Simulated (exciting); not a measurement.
# Na K-edge absorption of NaYS2, all-electron BSE, part 3 of 3

How far do the exchange and direct terms reshape the Na K edge of NaYS2?

exciting sodium; X-ray absorption, core-level Bethe-Salpeter equation, exchange and statically screened direct term, Tamm-Dancoff, all-electron LAPW+lo LDA.

So far. Step 6 (Exchange alone): Maxima (height): 6.5 eV (0.43), 8.7 eV (0.48), 11.8 eV (0.48), 14.5 eV (0.42) and 17.1 eV (0.50); 1 lower ones aren't listed. The spectrum is that of the independent-particle run within 1 %. Step 8 (Another input): Wall time by task: writepmatxs 5.4 s, scrcoulint 37 s, exccoulint 52 s, bse 1.1 s.

### 8. Another input (continued)

The input has a fault: far too few conduction bands in the BSE. The spectrum differs from the singlet run by 99 % r.m.s. The highest maximum lies at 1.7 eV (0.03), against 2.3 eV (1.00). The first bright state moves from 0.62 to 0.07 eV. Transitions to the missing bands are absent and can't mix into the lines that are left.

```tsv
E (eV)	first run	this run
-2.0	0.03	0.00
-1.0	0.05	0.00
0.0	0.12	0.01
1.0	0.35	0.02
2.0	0.94	0.03
3.0	0.77	0.01
4.0	0.60	0.00
5.0	0.55	0.00
6.0	0.48	0.00
7.0	0.45	0.00
8.0	0.39	0.00
9.0	0.34	0.00
10.0	0.35	0.00
11.0	0.35	0.00
12.0	0.29	0.00
13.0	0.26	0.00
14.0	0.27	0.00
15.0	0.27	0.00
16.0	0.30	0.00
17.0	0.23	0.00
18.0	0.21	0.00
```

### 9. Coarser mesh

Changed against the first singlet run: k mesh from 3×3×3 to 2×2×2.

Contents of input.xml:

```
<input>
  <title>NaYS2</title>
  <structure speciespath="." autormt="false" epslat="1.0e-5">
    <crystal>
      <basevect>3.7420356713 2.1604653020 12.5143963036</basevect>
      <basevect>-3.7420356713 2.1604653020 12.5143963036</basevect>
      <basevect>0.0000000000 -4.3209306043 12.5143963036</basevect>
    </crystal>
    <species speciesfile="Y.xml" rmt="2.464">
      <atom coord="0.5000000000 0.5000000000 0.5000000000"/>
    </species>
    <species speciesfile="S.xml" rmt="2.300">
      <atom coord="0.7574000000 0.7574000000 0.7574000000"/>
      <atom coord="0.2426000000 0.2426000000 0.2426000000"/>
    </species>
    <species speciesfile="Na.xml" rmt="2.300">
      <atom coord="0.0000000000 0.0000000000 0.0000000000"/>
    </species>
  </structure>
  <groundstate do="skip" xctype="LDA_PW" ngridk="3 3 3" rgkmax="7" gmaxvr="14" nempty="8" swidth="0.001" maxscl="100" epsengy="1e-5"/>
  <xs xstype="BSE" ngridk="2 2 2" ngridq="2 2 2" vkloff="0.097 0.273 0.493" rgkmax="7" nempty="40" gqmax="3" lmaxapwwf="5" lmaxemat="2" broad="0.01654" tevout="true">
    <energywindow intv="37.185 38.802" points="440"/>
    <screening screentype="full" nempty="65"/>
    <BSE xas="true" xasspecies="3" xasatom="1" xasedge="K" bsetype="singlet" nstlxas="1 36"/>
    <qpointset>
      <qpoint>0 0 0</qpoint>
    </qpointset>
    <plan>
      <doonly task="xsgeneigvec"/>
      <doonly task="writepmatxs"/>
      <doonly task="scrgeneigvec"/>
      <doonly task="scrwritepmat"/>
      <doonly task="screen"/>
      <doonly task="scrcoulint"/>
      <doonly task="exccoulint"/>
    </plan>
  </xs>
</input>
```

Contents of input.xml for the last start (plan only):

```
  <plan>
    <doonly task="bse"/>
  </plan>
```

The run is started by

```
> OMP_NUM_THREADS=1 mpirun -n 2 exciting
> OMP_NUM_THREADS=2 exciting
```

Numbers of over 12 decimals in the logs are rounded to 6 here.

What it wrote:

```text
| EXCITING SODIUM started for task xsgeneigvec ( 301)                          =
One-shot GS runs for BSE calculations
One-shot GS runs for k+qmt/2 grids
Info(xsgeneigvec): Generating eigenvectors for Q-point      1
Info(xsgeneigvec): Generation of eigenvectors finished
| EXCITING SODIUM started for task writepmatxs ( 320)                          =
Info(writepmatxs): Momentum matrix elements finished
| EXCITING SODIUM started for task scrgeneigvec ( 401)                         =
One-shot GS runs for BSE calculations
One-shot GS runs for k+qmt/2 grids
[...]
Info(setup_bse_block): Setting up RR part of hamiltonian
Info(setup_bse_block): Singlet spin state
Info(bse): Diagonalizing RR Hamiltonian (TDA)
Info(bse): Invoking Lapack routine ZHEEVR
       576 eigen solutions found in the interval:
         i1=       1 i2=     576
Info(bse): Writing excition energies and oscillator strengths to text file.
Info(makespectrum_dist): Making spectrum using formula for coupling with time reversed AR basis.
Info(makespectrum_dist): Using formalism for vanishing momentum transfer.
Info(writederived): Writing quantities derived from the macroscopic dielectric function.
Info(bselauncher): Spectrum finished for iqmt=  1
Info(bselauncher): All done for BSE type singlet
```

The job ended after 4 min (2 MPI ranks of AMD EPYC 9R14 (Zen 4), shared host).

These settings are cheaper. Against the singlet run the r.m.s. difference is 9 %. The highest maximum lies at 2.5 eV (1.02), against 2.3 eV (1.00). The first bright state moves from 0.62 to 1.13 eV. The lowest bare transition of this run lies at 0.26 eV, against 0.00. A coarse mesh samples few band energies, and it inflates the long-range part of the attraction.

```tsv
E (eV)	first run	this run
-2.0	0.03	0.03
-1.0	0.05	0.05
0.0	0.12	0.10
1.0	0.35	0.32
2.0	0.94	0.80
3.0	0.77	0.85
4.0	0.60	0.54
5.0	0.55	0.58
6.0	0.48	0.52
7.0	0.45	0.48
8.0	0.39	0.38
9.0	0.34	0.34
10.0	0.35	0.33
11.0	0.35	0.35
12.0	0.29	0.29
13.0	0.26	0.27
14.0	0.27	0.30
15.0	0.27	0.28
16.0	0.30	0.32
17.0	0.23	0.25
18.0	0.21	0.20
```

### 10. From independent particles to the full kernel

```tsv
level	curve passes 0.15 (eV)	highest maximum (eV)	its height
IP	2.9	17.1	0.50
RPA	2.9	17.1	0.50
singlet	0.3	2.3	1.00
```

```tsv
E (eV)	IP	RPA	singlet
-2.0	0.01	0.01	0.03
-1.0	0.01	0.01	0.05
0.0	0.02	0.02	0.12
1.0	0.03	0.03	0.35
2.0	0.07	0.07	0.94
3.0	0.17	0.17	0.77
4.0	0.28	0.28	0.60
5.0	0.33	0.33	0.55
6.0	0.36	0.36	0.48
7.0	0.41	0.41	0.45
8.0	0.46	0.45	0.39
9.0	0.47	0.47	0.34
10.0	0.40	0.40	0.35
11.0	0.40	0.40	0.35
12.0	0.48	0.48	0.29
13.0	0.43	0.43	0.26
14.0	0.39	0.39	0.27
15.0	0.40	0.40	0.27
16.0	0.41	0.41	0.30
17.0	0.49	0.49	0.23
18.0	0.41	0.41	0.21
```

### 11. Results

| Quantity | Value |
| --- | --- |
| absorber and edge | Na K, atom 4 |
| surroundings | 6 S at 2.91 Å (octahedral, site symmetry -3m) |
| first bright state | 0.62 eV from the Kohn–Sham onset, on this mesh |
| highest maximum | 2.3 eV |
| cost of the BSE run | 16 min on 2 MPI ranks of AMD EPYC 9R14 (Zen 4), shared host; the last task ran on as many threads |

Is a core exciton bound? No bright one: the first bright state (over 5 % of the brightest) lies at 0.62 eV from the Kohn–Sham onset; weaker or dark states reach down to -0.52 eV. Changing the half width (eV) from 0.45 to 1.35 alters the spectrum by 22 % r.m.s. Exchange alone changes the independent-particle spectrum by 0.3 % r.m.s. Binding energies aren't converged on 27 k points, and fine structure above the first lines is partly noise of the mesh. The kernel cutoff is low for a compact core orbital, so the effect of exchange is a lower bound. The zero comes from the shifted mesh, which comes near the band minimum without meeting it. The Kohn–Sham onset, 1024 eV, is no photon energy (tabulated edge of the element: 1070.8 eV): the scale needs a rigid shift. Bands and screening come from semilocal DFT, whose small gap overscreens. Vibrations and energy-dependent lifetimes are left out. The structure is a published determination, not relaxed.

[Banner, clock and machine lines of the logs are left out without a mark of their own.]

[Logs are printed without paths, hosts, clocks, repeated set-up lines and the standing remarks that a program may print on its own settings, such as how far it seeks lower states.]

[Hosts, paths, dates, database ids (printed as entryN), source tags and the programs' standing remarks are cut or masked in the printed files.]
